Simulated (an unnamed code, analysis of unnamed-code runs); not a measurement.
## V_Si-Sb_Si in Si (Fd-3m), charge 0

Wanted: the geometry of V_Si-Sb_Si at charge 0 in Si (Fd-3m), and the states that it brings. We take a cell of 216 host atoms with 1 site emptied and 1 Sb put on a site of the host.

Method: plane-wave PAW DFT, PBE; relaxation and single points of a defect supercell, in the unnamed code.

### 1. The starting structure

The cell holds 215 atoms: 214 Si and 1 Sb. Cell: a = 16.409 Å, b = 16.409 Å, c = 16.409 Å, α = 90.0°, β = 90.0°, γ = 90.0°. It derives from Si (space group Fd-3m). Nearest the centre at fractional (0.375, 0.375, 0.375): Sb105 at 1.18 Å, Si16 at 2.98 Å, Si108 at 2.98 Å, Si31 at 2.98 Å, Si107 at 2.98 Å, Si78 at 2.98 Å, Si106 at 2.98 Å, Si35 at 4.04 Å.

The host's dielectric constants go in as inputs: 12.98 for the electrons alone, 12.98 with the ions, computed on the host (DFPT, PBE).

The cell's shortest repeat is 16.4 Å.

The run is spin-polarised, with the moment locked to 1 μB.

### 2. Geometry, PBE

Each atom starts 0.05 Å or so off its site in a random direction: a symmetric start keeps its symmetry, and would miss off-centre moves and Jahn–Teller distortions. Forces are taken at the zone centre alone. The electron count is odd, so at least one spin is unpaired; this run locks the moment at 1 μB.

File q0_M1.relax_smeared/input.yaml:

```yaml
crystal:
  lattice:
    - [5.46982038, 0.0, 0.0]
    - [0.0, 5.46982038, 0.0]
    - [0.0, 0.0, 5.46982038]
  atoms:
    - { symbol: Si, position: [0.0, 0.0, 0.0] }
    - { symbol: Si, position: [0.0, 0.5, 0.5] }
    - { symbol: Si, position: [0.5, 0.0, 0.5] }
    - { symbol: Si, position: [0.5, 0.5, 0.0] }
    - { symbol: Si, position: [0.25, 0.25, 0.25] }
    - { symbol: Si, position: [0.25, 0.75, 0.75] }
    - { symbol: Si, position: [0.75, 0.25, 0.75] }
    - { symbol: Si, position: [0.75, 0.75, 0.25] }
  supercell: [3, 3, 3]
  defects: [{ vacancy: 108 }, { substitution: { at: 104, symbol: Sb } }]
basis:
  ecutwfc: 420
  xc_grid: 2
hamiltonian:
  xc: pbe
kpoints:
  mp_grid: { grid: [1, 1, 1] }
magnetization:
  spin_polarized: true
  initial_magnetization: 1
  spin_locking: { lock_magnetization: hard }
scf:
  occupations: { method: fermi_dirac, width: 0.01 }
  max_iter: 60
output:
  forces: true
  charged_corrections:
    epsilon: 12.98
    static_epsilon: 12.98
    defect_position: [0.375, 0.375, 0.375]
relax:
  f_tol: 0.01
  max_steps: 80
  random_displacement: { amplitude: 0.05, seed: 100 }
checkpoint:
  write: "../q0_M1.relax_smeared.run"
  compress: false
  write_wavefunctions: true
  write_every: 100000
```

Command:

```sh
$ dft run input.yaml --threads 12 --pin off --max-ram 56524MiB --backend cuda --events-out ev --progress --plain --runs-dir out
```

Numbers of over 12 decimals in the logs are rounded to 6 here.

Output:

```text
[... repeated set-up lines and file paths are left out, and long positions are rounded to six places ...]
Engine: dft, aarch64-unknown-linux-gnu
Pseudopotentials: kind: paw
Pseudopotential: Si, paw, valence charge 4, recommended cutoff 420 eV (normal), Si.paw
Pseudopotential: Sb, paw, valence charge 15, recommended cutoff 420 eV (normal), Sb.paw
Functional definition: PBE
  parameter kappa = 0.804
  parameter beta = 0.066725
  exchange = pbe_x(kappa = kappa, mu = beta*pi^2/3)
  correlation = pbe_c(beta = beta)
[...]
Crystal: 215 atoms, lattice volume = 4418.582 Å³
Basis set: ecut = 420 eV, 86407 PW (Γ), exchange–correlation on 240×240×240 points (8 copies of the dense FFT grid, shifted against one another)
Bands: 651, of which v1, the nominal top of the filled ones, is band 436 counted from 1 (435 counted from 0)
Symmetry: 1 space group operations
k-points: 1
Non-local potential: Si, projectors of the file, l = 0: 2, l = 1: 2, l = 2: 2
Non-local potential: Sb, projectors of the file, l = 0: 2, l = 1: 2, l = 2: 2, l = 3: 2
PAW form: soft (Blöchl's): semilocal exchange-correlation on the pseudo side does not see the compensation charge
PAW one-centre angular grid: Si, 110 points (default); XC on 64 Gauss nodes
PAW one-centre angular grid: Sb, 590 points (default); XC on 64 Gauss nodes
Initial density: superposition of atomic densities (chi_scale 0.1, normalization cell)
Starting moments: Σ|m| = 1 μB on 215 of 215 sites
Initial wavefunctions: pseudopotential atomic-orbital guess
[...]
Functional: x = pbe(κ = 0.804, μ = 0.219515), c = pbe(β = 0.066725)
SCF iter   1: F=—  HF=-142555.032856 eV  |F-HF|=—  |Δ(HF+E_count)|=         —  Δρ=2.26e-2 (↑2.25e-2 ↓2.26e-2)  dr2=8.34e1  dr2_m=1.46e-2  M=1.000 μB ∫|m|=1.001 μB  β_m=0.30  ethr=3.10e-3  ⟨swp⟩=6.0  Hψ=6002  notcnv=0  defer=266
preconditioner: auto → Resta (q_TF=auto, 2.081 Å⁻¹)  ε∞=5.3  [insulator: Δε(μ)=0.032 eV  Ē_g=7.923 eV  σ=0.010 eV  W_gap=0.67  n_scr=690 (ndim 8)  ℏωp=16.4 eV  f_vac=0.000  D(μ)=27.83/eV (n_scr^D=80)  ε∞_Penn≈5.3]
spin=Collinear: Resta preconditioning applied to the charge; magnetization (m = ρ↑ − ρ↓) channel mixes plain (no charge-response kernel on spin).
SCF iter   2: F=—  HF=-142547.021133 eV  |F-HF|=—  |Δ(HF+E_count)|=    8.01e0  Δρ=1.69e-2 (↑1.69e-2 ↓1.69e-2)  dr2=4.74e1  dr2_m=9.76e-3  M=1.000 μB ∫|m|=1.009 μB  β_m=0.65  ethr=3.10e-3  ⟨swp⟩=1.0  Hψ=1498  notcnv=0  defer=288
[...]
SCF 1 converged in 15 iterations: F = -142537.102607 eV  dr2 = 2.60e-7
  greatest PAW one-centre occupation: 0.996 electrons in one spin orbital (limit 2), on the Sb atom at site 104 (counted from 0), in its partial waves of l = 2
relax step   1: F+E_penalty+E_count = -142537.10260657 eV  Δ(F+E_penalty+E_count) = +0.000e0 eV  max|allowed force component| = 2.651e0 eV/Å  Δτ_max = 0.0000 Å  (15 SCF iters, dr2 threshold 2.50e-6 eV, accepted)
[... the SCF cycles and remarks between the steps are left out from here to the last step ...]
relax step   2: F+E_penalty+E_count = -142540.86200415 eV  Δ(F+E_penalty+E_count) = -3.759e0 eV  max|allowed force component| = 9.465e-1 eV/Å  Δτ_max = 0.1948 Å  (6 SCF iters, dr2 threshold 1.00e-4 eV, accepted)
relax step   3: F+E_penalty+E_count = -142541.53253327 eV  Δ(F+E_penalty+E_count) = -6.705e-1 eV  max|allowed force component| = 2.553e-1 eV/Å  Δτ_max = 0.1948 Å  (8 SCF iters, dr2 threshold 5.60e-5 eV, accepted)
relax step   4: F+E_penalty+E_count = -142541.62422766 eV  Δ(F+E_penalty+E_count) = -9.169e-2 eV  max|allowed force component| = 9.767e-2 eV/Å  Δτ_max = 0.1378 Å  (9 SCF iters, dr2 threshold 4.75e-6 eV, accepted)
relax step   5: F+E_penalty+E_count = -142541.63017481 eV  Δ(F+E_penalty+E_count) = -5.947e-3 eV  max|allowed force component| = 1.861e-1 eV/Å  Δτ_max = 0.1622 Å  (10 SCF iters, dr2 threshold 6.94e-7 eV, accepted)
relax step   6: F+E_penalty+E_count = -142541.64467796 eV  Δ(F+E_penalty+E_count) = -1.450e-2 eV  max|allowed force component| = 9.894e-2 eV/Å  Δτ_max = 0.1141 Å  (10 SCF iters, dr2 threshold 5.07e-6 eV, accepted)
relax step   7: F+E_penalty+E_count = -142541.63281029 eV  Δ(F+E_penalty+E_count) = +1.187e-2 eV  max|allowed force component| = 3.452e-1 eV/Å  Δτ_max = 0.1509 Å  (10 SCF iters, dr2 threshold 2.77e-6 eV, rejected (line search))
relax step   8: F+E_penalty+E_count = -142541.66011389 eV  Δ(F+E_penalty+E_count) = -1.544e-2 eV  max|allowed force component| = 8.615e-2 eV/Å  Δτ_max = 0.0738 Å  (11 SCF iters, accepted)
relax step   9: F+E_penalty+E_count = -142541.67049939 eV  Δ(F+E_penalty+E_count) = -1.039e-2 eV  max|allowed force component| = 1.609e-1 eV/Å  Δτ_max = 0.1000 Å  (9 SCF iters, dr2 threshold 2.10e-6 eV, accepted)
relax step  10: F+E_penalty+E_count = -142541.67880709 eV  Δ(F+E_penalty+E_count) = -8.308e-3 eV  max|allowed force component| = 1.041e-1 eV/Å  Δτ_max = 0.0394 Å  (6 SCF iters, dr2 threshold 1.96e-5 eV, accepted)
relax step  11: F+E_penalty+E_count = -142541.68319045 eV  Δ(F+E_penalty+E_count) = -4.383e-3 eV  max|allowed force component| = 3.971e-2 eV/Å  Δτ_max = 0.0473 Å  (6 SCF iters, dr2 threshold 4.53e-6 eV, accepted)
relax step  12: F+E_penalty+E_count = -142541.68386625 eV  Δ(F+E_penalty+E_count) = -6.758e-4 eV  max|allowed force component| = 1.146e-2 eV/Å  Δτ_max = 0.0186 Å  (8 SCF iters, dr2 threshold 2.30e-7 eV, accepted)
[...]
relax step  13: F+E_penalty+E_count = -142541.68397552 eV  Δ(F+E_penalty+E_count) = -1.093e-4 eV  max|allowed force component| = 5.795e-3 eV/Å  Δτ_max = 0.0090 Å  (7 SCF iters, accepted)
[...]
- { symbol: Si, position: [0.916609, 0.249788, 0.416564] }
    - { symbol: Si, position: [0.665798, 0.000975, 0.666210] }
    - { symbol: Si, position: [0.665765, 0.167093, 0.832385] }
    - { symbol: Si, position: [0.833128, 0.000236, 0.833054] }
    - { symbol: Si, position: [0.833022, 0.166836, 0.666453] }
    - { symbol: Si, position: [0.749485, 0.083633, 0.749654] }
    - { symbol: Si, position: [0.749286, 0.250142, 0.916015] }
    - { symbol: Si, position: [0.916572, 0.083422, 0.916280] }
    - { symbol: Si, position: [0.916021, 0.250134, 0.750137] }
    - { symbol: Si, position: [0.666436, 0.333404, -0.000267] }
    - { symbol: Si, position: [0.665682, 0.499474, 0.168380] }
    - { symbol: Si, position: [0.834069, 0.333157, 0.165718] }
    - { symbol: Si, position: [0.832413, 0.500048, 0.000384] }
    - { symbol: Si, position: [0.749144, 0.416367, 0.084058] }
    - { symbol: Si, position: [0.749845, 0.583062, 0.250353] }
    - { symbol: Si, position: [0.916606, 0.416725, 0.249630] }
    - { symbol: Si, position: [0.916253, 0.583325, 0.083174] }
    - { symbol: Si, position: [0.669602, 0.332144, 0.331991] }
    - { symbol: Si, position: [0.670101, 0.501819, 0.501661] }
    - { symbol: Si, position: [0.833742, 0.333515, 0.499925] }
    - { symbol: Si, position: [0.833740, 0.500085, 0.333363] }
    - { symbol: Si, position: [0.750579, 0.416885, 0.416731] }
    - { symbol: Si, position: [0.752392, 0.584840, 0.584674] }
    - { symbol: Si, position: [0.916697, 0.416880, 0.583592] }
    - { symbol: Si, position: [0.916699, 0.583755, 0.416722] }
    - { symbol: Si, position: [0.666413, 0.334031, 0.665580] }
    - { symbol: Si, position: [0.666186, 0.500270, 0.833219] }
    - { symbol: Si, position: [0.832466, 0.333567, 0.832918] }
    - { symbol: Si, position: [0.834299, 0.500463, 0.667612] }
    - { symbol: Si, position: [0.749488, 0.417275, 0.749485] }
    - { symbol: Si, position: [0.749239, 0.583368, 0.917025] }
    - { symbol: Si, position: [0.915716, 0.416796, 0.916455] }
    - { symbol: Si, position: [0.917217, 0.583753, 0.751004] }
    - { symbol: Si, position: [0.665798, 0.666372, 0.000819] }
    - { symbol: Si, position: [0.665774, 0.832550, 0.166935] }
    - { symbol: Si, position: [0.833024, 0.666617, 0.166675] }
    - { symbol: Si, position: [0.833128, 0.833219, 7.612469596681169e-5] }
    - { symbol: Si, position: [0.749487, 0.749818, 0.083472] }
    - { symbol: Si, position: [0.749291, 0.916179, 0.249987] }
    - { symbol: Si, position: [0.916027, 0.750292, 0.249980] }
[...]
- { symbol: Si, position: [0.749492, 0.749650, 0.417124] }
    - { symbol: Si, position: [0.749247, 0.917188, 0.583206] }
    - { symbol: Si, position: [0.917223, 0.751165, 0.583591] }
    - { symbol: Si, position: [0.915711, 0.916614, 0.416641] }
    - { symbol: Si, position: [0.666955, 0.667091, 0.666934] }
    - { symbol: Si, position: [0.666316, 0.833698, 0.833542] }
    - { symbol: Si, position: [0.832990, 0.666872, 0.833829] }
    - { symbol: Si, position: [0.832994, 0.833988, 0.666710] }
    - { symbol: Si, position: [0.749869, 0.750478, 0.750314] }
    - { symbol: Si, position: [0.749901, 0.916764, 0.916603] }
    - { symbol: Si, position: [0.916676, 0.750009, 0.916804] }
    - { symbol: Si, position: [0.916678, 0.916965, 0.749846] }
```

Elapsed: 37 s, on 1 × NVIDIA GB200 with 12 threads of Arm Neoverse V2, shared host; peak memory 4.2 GiB; 94 s of CPU time.

The steps of the relaxation:

| step | energy less that of the first step (eV) | largest force component (eV/Å) |
| --- | --- | --- |
| 1 | 0.0000 | 2.6513 |
| 5 | -4.5276 | 0.1862 |
| 9 | -4.5679 | 0.1609 |
| 13 | -4.5814 | 0.0058 |

The atoms that moved most (Å, from the sites as typed, ahead of the random displacement, the mean shift of all atoms taken out):

| atom | dx | dy | dz | length |
| --- | --- | --- | --- | --- |
| Sb105 | 0.184 | 0.259 | 0.260 | 0.410 |
| Si108 | 0.008 | -0.250 | 0.298 | 0.389 |
| Si107 | 0.008 | 0.298 | -0.251 | 0.389 |
| Si86 | 0.030 | 0.174 | -0.167 | 0.243 |
| Si102 | 0.030 | -0.167 | 0.174 | 0.243 |
| Si92 | -0.016 | 0.091 | -0.092 | 0.130 |
| Si122 | -0.016 | -0.092 | 0.091 | 0.130 |
| Si16 | -0.088 | -0.056 | 0.027 | 0.108 |

The largest force component ends at 0.0058 eV/Å, within the tolerance of 0.01 eV/Å. The energy fell by 4.58 eV, counted from the randomly displaced start.

Neighbours of the ideal centre at the end:

| atom | distance (Å) |
| --- | --- |
| Sb105 | 0.781 |
| Si107 | 2.761 |
| Si108 | 2.764 |
| Si106 | 2.924 |
| Si78 | 3.029 |
| Si16 | 3.085 |
| Si31 | 3.086 |
| Si86 | 3.820 |
| Si102 | 3.824 |

### 3. Levels and charges at this geometry

This run also reports how far each state near the gap is spread, and the spin density at the nuclei.

File q0_M1.point/input.yaml:

```yaml
crystal:
  checkpoint: "../q0_M1.relax_smeared.run"
  host: checkpoint
basis:
  ecutwfc: 420
  xc_grid: 2
hamiltonian:
  xc: pbe
kpoints:
  mp_grid: { grid: [1, 1, 1] }
magnetization:
  spin_polarized: true
  initial_magnetization: 1
  spin_locking: { lock_magnetization: hard }
scf:
  occupations: { method: fermi_dirac, width: 0.01 }
  max_iter: 60
output:
  forces: true
  eigenvalues: true
  charged_corrections:
    epsilon: 12.98
    static_epsilon: 12.98
    defect_position: [0.375, 0.375, 0.375]
  eigenstates: { localisation: true }
  populations: true
  efg: {}
checkpoint:
  read: "../q0_M1.relax_smeared.run"
  write: "../q0_M1.point.run"
  compress: false
  write_wavefunctions: false
  write_every: 100000
```

Output:

```text
crystal.checkpoint: the structure is that of <dir>, a `relax` run, at its step 13: its result, under pbe at a charge of 0 e; 215 atoms read, 0 with a starting moment; crystal.structure_sha256 for this [...]
Sb: output.efg is read without spin–orbit coupling, which moves field gradients at and beside such atoms by some per cent and up to a factor of two; PAW files take it under magnetization.noncollinear  [...]
[...]
Crystal: 215 atoms, lattice volume = 4418.582 Å³
Basis set: ecut = 420 eV, 86407 PW (Γ), exchange–correlation on 240×240×240 points (8 copies of the dense FFT grid, shifted against one another)
[...]
SCF iter   2: F=-142541.683976 eV  HF=-142541.683976 eV  |F-HF|=1.16e-9  |Δ(HF+E_count)|=   1.02e-9  Δρ=1.25e-7 (↑1.25e-7 ↓1.19e-7)  dr2=6.57e-10  dr2_m=5.55e-10  M=1.000 μB ∫|m|=1.178 μB  ethr=1.00e- [...]
SCF 1 converged in 2 iterations: F = -142541.683976 eV  dr2 = 6.57e-10
[...]
SCF converged after 2 iterations
[...]
Magnetization: 1.0000 μB (436.0000 up, 435.0000 down)
Absolute magnetization: 1.1824 μB (∫|ρ↑−ρ↓|, with the PAW one-centre terms)
[...]
spilling = 0.009114 (of n_electrons = 871.000000)
[...]
```

The job ended after 16 s (1 × NVIDIA GB200 with 12 threads; peak memory 3.4 GiB; 2.4 min of CPU time).

From eigenstates.tsv, first k-point; energies on the run's zero. The participation number counts the atoms that a state is spread over, of 215; bands count from 0.

| spin | band | energy (eV) | occupation | participation | largest share on | share |
| --- | --- | --- | --- | --- | --- | --- |
| down | 429 | 5.486 | 1.00 | 167.5 | Si39 | 0.01 |
| down | 430 | 5.498 | 1.00 | 140.1 | Si102 | 0.02 |
| down | 431 | 5.776 | 1.00 | 60.6 | Sb105 | 0.08 |
| down | 432 | 5.910 | 1.00 | 173.5 | Si107 | 0.02 |
| down | 433 | 5.917 | 1.00 | 164.8 | Si106 | 0.03 |
| down | 434 | 6.120 | 1.00 | 84.4 | Sb105 | 0.06 |
| down | 435 | 6.568 | 0.00 | 12.2 | Si106 | 0.26 |
| down | 436 | 6.582 | 0.00 | 18.0 | Si108 | 0.15 |
| down | 437 | 6.737 | 0.00 | 177.2 | Si107 | 0.01 |
| down | 438 | 6.756 | 0.00 | 171.3 | Si1 | 0.01 |
| down | 439 | 6.757 | 0.00 | 141.8 | Si150 | 0.01 |
| up | 430 | 5.496 | 1.00 | 138.6 | Si86 | 0.02 |
| up | 431 | 5.768 | 1.00 | 60.0 | Sb105 | 0.08 |
| up | 432 | 5.851 | 1.00 | 76.1 | Si106 | 0.09 |
| up | 433 | 5.907 | 1.00 | 172.0 | Si107 | 0.02 |
| up | 434 | 6.113 | 1.00 | 87.1 | Sb105 | 0.06 |
| up | 435 | 6.260 | 1.00 | 19.2 | Si106 | 0.21 |
| up | 436 | 6.569 | 0.00 | 17.8 | Si107 | 0.15 |
| up | 437 | 6.733 | 0.00 | 175.4 | Si107 | 0.01 |
| up | 438 | 6.753 | 0.00 | 174.0 | Si1 | 0.01 |
| up | 439 | 6.755 | 0.00 | 142.0 | Si150 | 0.01 |
| up | 440 | 6.758 | 0.00 | 177.7 | Si74 | 0.01 |

Under PBE at the zone centre alone, the highest filled state is spin up, spread over 19 of 215 atoms, and the lowest empty one, 0.31 eV above it, is spin down, spread over 12 of 215 atoms.

The largest moments in the atoms' spheres: Si106 0.17, Si78 0.02, Si136 0.02, Si59 0.02, Si44 0.02, Si109 0.01 μB.

Contact couplings A = (2/3) μ0 ge μB gN μN ρs / (2S h), for each element's most abundant magnetic isotope:

| atom | isotope | distance from the centre (Å) | contact spin density (e/Å³) | A (MHz) |
| --- | --- | --- | --- | --- |
| Sb105 | 121Sb | 0.78 | 2.43 | 387.9 |
| Si106 | 29Si | 2.92 | 2.17 | -285.8 |
| Si59 | 29Si | 6.23 | 0.156 | -20.6 |
| Si44 | 29Si | 6.23 | 0.156 | -20.6 |
| Si136 | 29Si | 6.79 | 0.155 | -20.4 |
| Si107 | 29Si | 2.76 | 0.141 | -18.6 |
| Si108 | 29Si | 2.76 | 0.139 | -18.3 |
| Si78 | 29Si | 3.03 | 0.135 | -17.8 |
| Si88 | 29Si | 4.00 | 0.0761 | -10.0 |
| Si103 | 29Si | 4.00 | 0.0760 | -10.0 |

From the caveats of place-levels on the PBE run of this state at the zone centre alone, each cut to its opening words:

- charge 0 (1 μB): its only k-point is the zone centre, where a defect's energies can be off by tenths of an eV or more
- charge 0 (1 μB): its displacements don't fall off away from the defect: farther atoms stand 0.01 Å off the host's places

### 4. What came out

* charge: 0
* total moment: 1.00 μB, locked in the input
* energy gained in the first finished relaxation of this state as set up: 4.58 eV, from the randomly displaced start
* largest displacement from the ideal sites: 0.41 Å
* atoms nearest to the centre: Sb 0.78, Si 2.76, Si 2.76, Si 2.92, Si 3.03, Si 3.08, Si 3.09 Å
* highest filled state at the first k-point: spin up, spread over 19 of 215 atoms
* lowest empty state at the first k-point: 0.31 eV above it, spin down, spread over 12 of 215 atoms
* largest contact hyperfine coupling: 388 MHz (121Sb, Sb105)

At charge 0 the cell relaxes by 4.58 eV from its start (a figure that depends in part on that start) in its first finished relaxation; after the last one (PBE) atoms stand up to 0.41 Å from the ideal sites; at the first k-point the highest filled state is spread over 19 of 215 atoms and the lowest empty one lies 0.31 eV above it. place-levels (PBE) holds charge 0 at 1 μB, and puts (0/−1) at 0.56 eV above the valence top, with a gap of 0.60 eV. The energy fell by 4.581 eV from the randomly displaced start; against the sites as typed, Sb105 ends farthest off, by 0.41 Å, once the mean shift is taken out. Limits: PBE makes the gap too small and tends to spread out bound carriers; spin–orbit coupling, which can matter with heavy atoms, is left out.

[Logs are printed without paths, hosts, clocks, repeated set-up lines and the standing remarks that a program may print on its own settings, such as how far it seeks lower states.]

[Hosts, paths, dates, database ids (printed as entryN), source tags and the programs' standing remarks are cut or masked in the printed files.]

[A defect's name tells the site on which it was built; relaxed atoms can leave that site.]

[For some hosts the program warned that the k-mesh of the response run may be too coarse for force constants and the static dielectric constant; such warnings are not shown here.]
